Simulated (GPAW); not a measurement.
## A GW run on Tellurium (P3_121, 3 atoms a cell) in GPAW, with inputs changed

A base run on Tellurium (P3_121, 3 atoms a cell), then changed inputs.

Program: GPAW 26.7.0. Level of theory: PBE and many-body steps on it, plane waves. Results are calculated unless marked as measured.

The database entry behind the starting cell differs from later determinations by our own check (inner coordinate of an old entry), so it need not match the best structure at ambient conditions.

### Step 1. The starting structure

Symmetry: P3_121, No. 152, trigonal system. The conventional cell has a = 4.454 Å, b = 4.454 Å, c = 5.924 Å, α = 90.00°, β = 90.00°, γ = 120.00°. Nearest to Te lie 2 Te at 2.86 Å.

As a file:

```cif
data_structure
_symmetry_space_group_name_H-M 'P3_121'
_symmetry_Int_Tables_number 152
_cell_length_a 4.4540
_cell_length_b 4.4540
_cell_length_c 5.9240
_cell_angle_alpha 90.000
_cell_angle_beta 90.000
_cell_angle_gamma 120.000
_cell_volume 101.78
loop_
_atom_site_label
_atom_site_type_symbol
_atom_site_symmetry_multiplicity
_atom_site_Wyckoff_symbol
_atom_site_fract_x
_atom_site_fract_y
_atom_site_fract_z
_atom_site_occupancy
Te1 Te 3 a 0.26900 0.00000 0.33333 1
```

The cell and positions come from the Crystallography Open Database and are kept as given unless a step says otherwise. Spin-orbit coupling is left out unless a step names it.

### Step 2. Base

This step: GPAW 26.7.0; G0W0 on PBE, plane waves, PAW.

Now the one-shot GW correction: screening in the RPA, then the self-energy of the levels asked for.

The input, run.py:

```python
import json
import numpy as np
from gpaw.mpi import world
from gpaw.response.g0w0 import G0W0

gw = G0W0('full.gpw',
    filename='gw',
    kpts=[0, 13],
    bands=(7, 11),
    ecut=65,
    nbands=121,
    integrate_gamma='WS',
    ppa=True)
gw.calculate()
res = {mode: {k: v for k, v in r.items() if k != 'sigma_eskwn'}
       for mode, r in gw.all_results.items()}

if world.rank == 0:
    with open('result.json', 'w') as f:
        json.dump(res, f, default=lambda x: x.tolist())
```

Started as:

```bash
> mpirun -n 4 gpaw python run.py
```

Numbers of over 12 decimals in the logs are rounded to 6 here.

Output:

```text
Using integrator: PointIntegrator
FrequencyGridDescriptor(from 0.000+0.000j to 0.000+27.211j eV, 2 points)
Nonperiodic BCs:  [False False False]
Using integrator: PointIntegrator
FrequencyGridDescriptor(from 0.000+0.000j to 0.000+27.211j eV, 2 points)
Nonperiodic BCs:  [False False False]
  ___  _ _ _
 |   || | | |
 | | || | | |
 |__ ||_____|
 |___|

BZ k-points: Symmetries present (total): 2

  [... matrices ...]
36 k-points: 3 x 3 x 4 Monkhorst-Pack grid + [0.000000,0.000000,1/8]
14 k-points in the irreducible part of the Brillouin zone
       k-points in crystal coordinates                weights
   0:     0.00000000    0.00000000    0.00000000          1/36
   1:     0.00000000    0.00000000    0.25000000          2/36
   2:     0.00000000    0.00000000    0.50000000          1/36
   3:     0.33333333   -0.33333333   -0.25000000          2/36
   4:     0.33333333   -0.33333333    0.00000000          2/36
   5:     0.33333333   -0.33333333    0.25000000          2/36
   6:     0.33333333   -0.33333333    0.50000000          2/36
   7:     0.33333333    0.00000000   -0.25000000          4/36
   8:     0.33333333    0.00000000    0.00000000          4/36
   9:     0.33333333    0.00000000    0.25000000          4/36
          ...
  13:     0.33333333    0.33333333    0.50000000          2/36

Distributing spins, k-points and bands (1 x 2 x 4) over 4 processes
Number of blocks: 1

Quasi particle states:
k-points (IBZ indices): [0, 13]
Band range: (7, 11)
  [... matrices ...]
Computational parameters:
Plane wave cut-off: 65 eV
Number of bands: 121
Coulomb cutoff: None
Broadening: 0.1 eV

fxc modes: GW
Kernel: RPA
Using Godby-Needs plasmon-pole approximation:
  Fitting energy: i*E0, E0 = 1.000 Hartree
Summing all q:

Calculating screened Coulomb potential
No Coulomb truncation
FrequencyGridDescriptor(from 0.000+0.000j to 0.000+27.211j eV, 2 points)
Removing empty qpoint cache files...

Calculating chi0 body with:
    Ground state adapter containing:
    Number of spins: 1
    Number of kpoints: 36
    Number of irreducible kpoints: 14
    Number of completely occupied states: 9
    Number of partially occupied states: 9
    Occupied states memory: 2.373046875 M / cpu

    Linear response parametrization:
    q_c: [0.0, 0.0, 0.0]
    Number of frequency points: 2
    Planewave cutoff: 65.0
    Number of bands: 121
    Number of planewaves: 109
    Broadening (eta): 1e-06
    comm.size: 4
    kncomm.size: 4
    blockcomm.size: 1

    Memory estimate of potentially large arrays:
        chi0_wGG: 0.362579 M / cpu
Integrating chi0 body.

Symmetries of q_c:
    Direct symmetries (Uq -> q): 2
    Indirect symmetries (TUq -> q): 2
In total 4 allowed symmetries.

  [... matrices ...]
14 groups of equivalent kpoints. 61.111111% reduction.

Integral kind: response function
Integrating chi0 head and wings.

Symmetries of q_c:
    Direct symmetries (Uq -> q): 2
    Indirect symmetries (TUq -> q): 2
In total 4 allowed symmetries.

  [... matrices ...]
14 groups of equivalent kpoints. 61.111111% reduction.

Integral kind: response function wings

Calculating chi0 body with:
    Ground state adapter containing:
    Number of spins: 1
    Number of kpoints: 36
    Number of irreducible kpoints: 14
    Number of completely occupied states: 9
    Number of partially occupied states: 9
    Occupied states memory: 2.373046875 M / cpu

[... the further q-points ...]

Results:
f:      Occupation numbers
eps:     KS-eigenvalues [eV]
vxc:     KS vxc [eV]
exx:     Exact exchange [eV]
sigma:   Self-energies [eV]
dsigma:  Self-energy derivatives
Z:       Renormalization factors
qp:      QP-energies [eV]

k-point 0 (0): (0.000, 0.000, 0.000)                GW
band       f     eps     vxc     exx   sigma  dsigma       Z      qp
                                                                   GW
   7   1.000   4.051 -13.145 -15.093   1.825  -0.312   0.762   3.958
   8   1.000   4.879 -13.491 -15.301   1.719  -0.308   0.765   4.809
   9   0.000   6.732 -14.235 -10.794  -3.018  -0.300   0.769   7.057
  10   0.000   6.732 -14.235 -10.794  -3.018  -0.300   0.769   7.057

k-point 1 (13): (0.333, 0.333, 0.500)                GW
band       f     eps     vxc     exx   sigma  dsigma       Z      qp
                                                                   GW
   7   1.000   5.729 -14.500 -15.214   0.821  -0.291   0.774   5.811
   8   1.000   5.729 -14.500 -15.214   0.821  -0.291   0.774   5.811
   9   0.000   5.897 -13.883 -10.785  -2.715  -0.287   0.777   6.195
  10   0.000   7.057 -13.855 -10.519  -2.968  -0.292   0.774   7.341
```

Run time: 26 s. Hardware: 4 MPI ranks of Intel Xeon 6975P-C (Granite Rapids), shared host; peak memory 1.1 GiB; 1.7 min of CPU time.

Numbers from this step:

```yaml
g0w0_gap_on_the_points_computed: 0.3831 eV
least_direct_g0w0_gap_on_the_computed_points: 0.3831 eV
z_at_the_valence_top: 0.7743
z_at_the_conduction_bottom: 0.7769
starting_gap_on_the_mesh: 0.1680 eV
k_of_the_valence_top: 0.3333, 0.3333, 0.5
k_of_the_conduction_bottom: 0.3333, 0.3333, 0.5
```

The gap on the mesh goes from 0.17 eV to 0.38 eV, a correction of +0.22 eV.

### Step 3. Treatment of q = 0

Edit run.py of step 2 so:

```diff
@@ -11,3 +11,3 @@
     nbands=121,
-    integrate_gamma='WS',
+    integrate_gamma='1BZ',
     ppa=True)
```

Started as:

```bash
> mpirun -n 4 gpaw python run.py
```

Output:

```text
Using integrator: PointIntegrator
FrequencyGridDescriptor(from 0.000+0.000j to 0.000+27.211j eV, 2 points)
Nonperiodic BCs:  [False False False]
Using integrator: PointIntegrator
FrequencyGridDescriptor(from 0.000+0.000j to 0.000+27.211j eV, 2 points)
Nonperiodic BCs:  [False False False]
  ___  _ _ _
 |   || | | |
 | | || | | |
 |__ ||_____|
 |___|

BZ k-points: Symmetries present (total): 2

  [... matrices ...]
36 k-points: 3 x 3 x 4 Monkhorst-Pack grid + [0.000000,0.000000,1/8]
14 k-points in the irreducible part of the Brillouin zone
       k-points in crystal coordinates                weights
   0:     0.00000000    0.00000000    0.00000000          1/36
   1:     0.00000000    0.00000000    0.25000000          2/36
   2:     0.00000000    0.00000000    0.50000000          1/36
[...]
9:     0.33333333    0.00000000    0.25000000          4/36
          ...
  13:     0.33333333    0.33333333    0.50000000          2/36

Distributing spins, k-points and bands (1 x 2 x 4) over 4 processes
Number of blocks: 1

Quasi particle states:
k-points (IBZ indices): [0, 13]
Band range: (7, 11)
  [... matrices ...]
Computational parameters:
Plane wave cut-off: 65 eV
Number of bands: 121
Coulomb cutoff: None
Broadening: 0.1 eV

fxc modes: GW
Kernel: RPA
Using Godby-Needs plasmon-pole approximation:
  Fitting energy: i*E0, E0 = 1.000 Hartree
Summing all q:

Calculating screened Coulomb potential
No Coulomb truncation
FrequencyGridDescriptor(from 0.000+0.000j to 0.000+27.211j eV, 2 points)
Removing empty qpoint cache files...

Calculating chi0 body with:
    Ground state adapter containing:
    Number of spins: 1
    Number of kpoints: 36
    Number of irreducible kpoints: 14
    Number of completely occupied states: 9
[...]
q_c: [0.0, 0.0, 0.0]
    Number of frequency points: 2
    Planewave cutoff: 65.0
    Number of bands: 121
    Number of planewaves: 109
    Broadening (eta): 1e-06
    comm.size: 4
    kncomm.size: 4
    blockcomm.size: 1

    Memory estimate of potentially large arrays:
        chi0_wGG: 0.362579 M / cpu
Integrating chi0 body.

Symmetries of q_c:
    Direct symmetries (Uq -> q): 2
    Indirect symmetries (TUq -> q): 2
In total 4 allowed symmetries.

  [... matrices ...]
14 groups of equivalent kpoints. 61.111111% reduction.

Integral kind: response function
Integrating chi0 head and wings.

Symmetries of q_c:
    Direct symmetries (Uq -> q): 2
    Indirect symmetries (TUq -> q): 2
In total 4 allowed symmetries.

  [... matrices ...]
14 groups of equivalent kpoints. 61.111111% reduction.

Integral kind: response function wings

Calculating chi0 body with:
    Ground state adapter containing:
    Number of spins: 1
    Number of kpoints: 36
    Number of irreducible kpoints: 14
    Number of completely occupied states: 9
    Number of partially occupied states: 9
    Occupied states memory: 2.373046875 M / cpu

[... the further q-points ...]

Results:
f:      Occupation numbers
eps:     KS-eigenvalues [eV]
vxc:     KS vxc [eV]
exx:     Exact exchange [eV]
sigma:   Self-energies [eV]
dsigma:  Self-energy derivatives
Z:       Renormalization factors
qp:      QP-energies [eV]

k-point 0 (0): (0.000, 0.000, 0.000)                GW
band       f     eps     vxc     exx   sigma  dsigma       Z      qp
                                                                   GW
   7   1.000   4.051 -13.145 -15.093   1.809  -0.311   0.763   3.946
   8   1.000   4.879 -13.491 -15.301   1.701  -0.307   0.765   4.796
   9   0.000   6.732 -14.235 -10.794  -3.016  -0.299   0.770   7.058
[...]
k-point 1 (13): (0.333, 0.333, 0.500)                GW
band       f     eps     vxc     exx   sigma  dsigma       Z      qp
                                                                   GW
[...]
9   0.000   5.897 -13.883 -10.785  -2.735  -0.287   0.777   6.179
  10   0.000   7.057 -13.855 -10.519  -2.955  -0.291   0.775   7.351
```

Run time: 3.4 min. Hardware: 4 MPI ranks; peak memory 1.1 GiB.

This step gave:

| Quantity | Value |
| --- | --- |
| G0W0 gap on the points computed | 0.3571 eV |
| least direct G0W0 gap on the computed points | 0.3571 eV |
| Z at the valence top | 0.7746 |
| Z at the conduction bottom | 0.7773 |
| starting gap on the mesh | 0.1680 eV |
| k of the valence top | 0.3333, 0.3333, 0.5 |
| k of the conduction bottom | 0.3333, 0.3333, 0.5 |

Against G0W0 in GPAW (3×3×4 mesh, 121 bands, screening to 65 eV, Godby-Needs plasmon pole), the gap moves by −0.026 eV.

### Step 4. Fewer bands

Edit run.py of step 3 so:

```diff
@@ -10,4 +10,4 @@
     ecut=65,
-    nbands=121,
-    integrate_gamma='1BZ',
+    nbands=19,
+    integrate_gamma='WS',
     ppa=True)
```

Started as:

```bash
> mpirun -n 4 gpaw python run.py
```

Output:

```text
Using integrator: PointIntegrator
FrequencyGridDescriptor(from 0.000+0.000j to 0.000+27.211j eV, 2 points)
Nonperiodic BCs:  [False False False]
Using integrator: PointIntegrator
FrequencyGridDescriptor(from 0.000+0.000j to 0.000+27.211j eV, 2 points)
Nonperiodic BCs:  [False False False]
  ___  _ _ _
 |   || | | |
 | | || | | |
 |__ ||_____|
 |___|

BZ k-points: Symmetries present (total): 2

  [... matrices ...]
36 k-points: 3 x 3 x 4 Monkhorst-Pack grid + [0.000000,0.000000,1/8]
14 k-points in the irreducible part of the Brillouin zone
       k-points in crystal coordinates                weights
   0:     0.00000000    0.00000000    0.00000000          1/36
   1:     0.00000000    0.00000000    0.25000000          2/36
   2:     0.00000000    0.00000000    0.50000000          1/36
[...]
9:     0.33333333    0.00000000    0.25000000          4/36
          ...
  13:     0.33333333    0.33333333    0.50000000          2/36

Distributing spins, k-points and bands (1 x 2 x 4) over 4 processes
Number of blocks: 1

Quasi particle states:
k-points (IBZ indices): [0, 13]
Band range: (7, 11)
  [... matrices ...]
Computational parameters:
Plane wave cut-off: 65 eV
Number of bands: 19
Coulomb cutoff: None
Broadening: 0.1 eV

fxc modes: GW
Kernel: RPA
Using Godby-Needs plasmon-pole approximation:
  Fitting energy: i*E0, E0 = 1.000 Hartree
Summing all q:

Calculating screened Coulomb potential
No Coulomb truncation
FrequencyGridDescriptor(from 0.000+0.000j to 0.000+27.211j eV, 2 points)
Removing empty qpoint cache files...

Calculating chi0 body with:
    Ground state adapter containing:
    Number of spins: 1
    Number of kpoints: 36
    Number of irreducible kpoints: 14
    Number of completely occupied states: 9
[...]
q_c: [0.0, 0.0, 0.0]
    Number of frequency points: 2
    Planewave cutoff: 65.0
    Number of bands: 19
    Number of planewaves: 109
    Broadening (eta): 1e-06
    comm.size: 4
    kncomm.size: 4
    blockcomm.size: 1

    Memory estimate of potentially large arrays:
        chi0_wGG: 0.362579 M / cpu
Integrating chi0 body.

Symmetries of q_c:
    Direct symmetries (Uq -> q): 2
    Indirect symmetries (TUq -> q): 2
In total 4 allowed symmetries.

  [... matrices ...]
14 groups of equivalent kpoints. 61.111111% reduction.

Integral kind: response function
Integrating chi0 head and wings.

Symmetries of q_c:
    Direct symmetries (Uq -> q): 2
    Indirect symmetries (TUq -> q): 2
In total 4 allowed symmetries.

  [... matrices ...]
14 groups of equivalent kpoints. 61.111111% reduction.

Integral kind: response function wings

Calculating chi0 body with:
    Ground state adapter containing:
    Number of spins: 1
    Number of kpoints: 36
    Number of irreducible kpoints: 14
    Number of completely occupied states: 9
    Number of partially occupied states: 9
    Occupied states memory: 2.373046875 M / cpu

[... the further q-points ...]

Results:
f:      Occupation numbers
eps:     KS-eigenvalues [eV]
vxc:     KS vxc [eV]
exx:     Exact exchange [eV]
sigma:   Self-energies [eV]
dsigma:  Self-energy derivatives
Z:       Renormalization factors
qp:      QP-energies [eV]

k-point 0 (0): (0.000, 0.000, 0.000)                GW
band       f     eps     vxc     exx   sigma  dsigma       Z      qp
                                                                   GW
   7   1.000   4.051 -13.145 -15.093   2.934  -0.313   0.761   4.802
   8   1.000   4.879 -13.491 -15.301   2.896  -0.302   0.768   5.713
   9   0.000   6.732 -14.235 -10.794  -1.637  -0.287   0.777   8.134
[...]
k-point 1 (13): (0.333, 0.333, 0.500)                GW
band       f     eps     vxc     exx   sigma  dsigma       Z      qp
                                                                   GW
[...]
9   0.000   5.897 -13.883 -10.785  -1.449  -0.275   0.785   7.191
  10   0.000   7.057 -13.855 -10.519  -1.583  -0.276   0.784   8.430
```

Run time: 7.7 s. Hardware: 4 MPI ranks; peak memory 0.89 GiB; 30 s of CPU time.

This step gave:

| Property | Result |
| --- | --- |
| G0W0 gap on the points computed | 0.4224 eV |
| least direct G0W0 gap on the computed points | 0.4224 eV |
| Z at the valence top | 0.7820 |
| Z at the conduction bottom | 0.7846 |
| starting gap on the mesh | 0.1680 eV |
| k of the valence top | 0.3333, 0.3333, 0.5 |
| k of the conduction bottom | 0.3333, 0.3333, 0.5 |

### Step 5. Fit frequency of the plasmon pole

Edit run.py of step 4 so:

```diff
@@ -10,5 +10,6 @@
     ecut=65,
-    nbands=19,
+    nbands=121,
     integrate_gamma='WS',
-    ppa=True)
+    ppa=True,
+    E0=10.0)
 gw.calculate()
```

Started as:

```bash
> mpirun -n 4 gpaw python run.py
```

Output:

```text
Using integrator: PointIntegrator
FrequencyGridDescriptor(from 0.000+0.000j to 0.000+10.000j eV, 2 points)
Nonperiodic BCs:  [False False False]
Using integrator: PointIntegrator
FrequencyGridDescriptor(from 0.000+0.000j to 0.000+10.000j eV, 2 points)
Nonperiodic BCs:  [False False False]
  ___  _ _ _
 |   || | | |
 | | || | | |
 |__ ||_____|
 |___|

BZ k-points: Symmetries present (total): 2

  [... matrices ...]
36 k-points: 3 x 3 x 4 Monkhorst-Pack grid + [0.000000,0.000000,1/8]
14 k-points in the irreducible part of the Brillouin zone
[...]
GW
   7   1.000   4.051 -13.145 -15.093   1.993  -0.359   0.736   4.085
   8   1.000   4.879 -13.491 -15.301   1.875  -0.350   0.740   4.927
   9   0.000   6.732 -14.235 -10.794  -2.894  -0.342   0.745   7.139
[...]
k-point 1 (13): (0.333, 0.333, 0.500)                GW
band       f     eps     vxc     exx   sigma  dsigma       Z      qp
                                                                   GW
[...]
9   0.000   5.897 -13.883 -10.785  -2.574  -0.324   0.756   6.293
  10   0.000   7.057 -13.855 -10.519  -2.840  -0.332   0.751   7.429
```

The job ended after 27 s (4 MPI ranks; peak memory 0.98 GiB; 1.8 min of CPU time).

This step gave:

```yaml
g0w0_gap_on_the_points_computed: 0.3847 eV
least_direct_g0w0_gap_on_the_computed_points: 0.3847 eV
starting_gap_on_the_mesh: 0.1680 eV
k_of_the_valence_top: 0.3333, 0.3333, 0.5
k_of_the_conduction_bottom: 0.3333, 0.3333, 0.5
```

Against G0W0 in GPAW (3×3×4 mesh, 121 bands, screening to 65 eV, Godby-Needs plasmon pole), the gap moves by +0.002 eV.

(Part 1 of 2 ends here.)

[Paths, hosts, dates, memory and timing lines, banners, echoed tables and standing remarks are left out of the program output.]

[Logs are printed without paths, hosts, clocks, repeated set-up lines and the standing remarks that a program may print on its own settings, such as how far it seeks lower states.]

[Runs of the session that timed out or met a known fault of the program may be left out.]

[Hosts, paths, dates, database ids (printed as entryN), source tags and the programs' standing remarks are cut or masked in the printed files.]
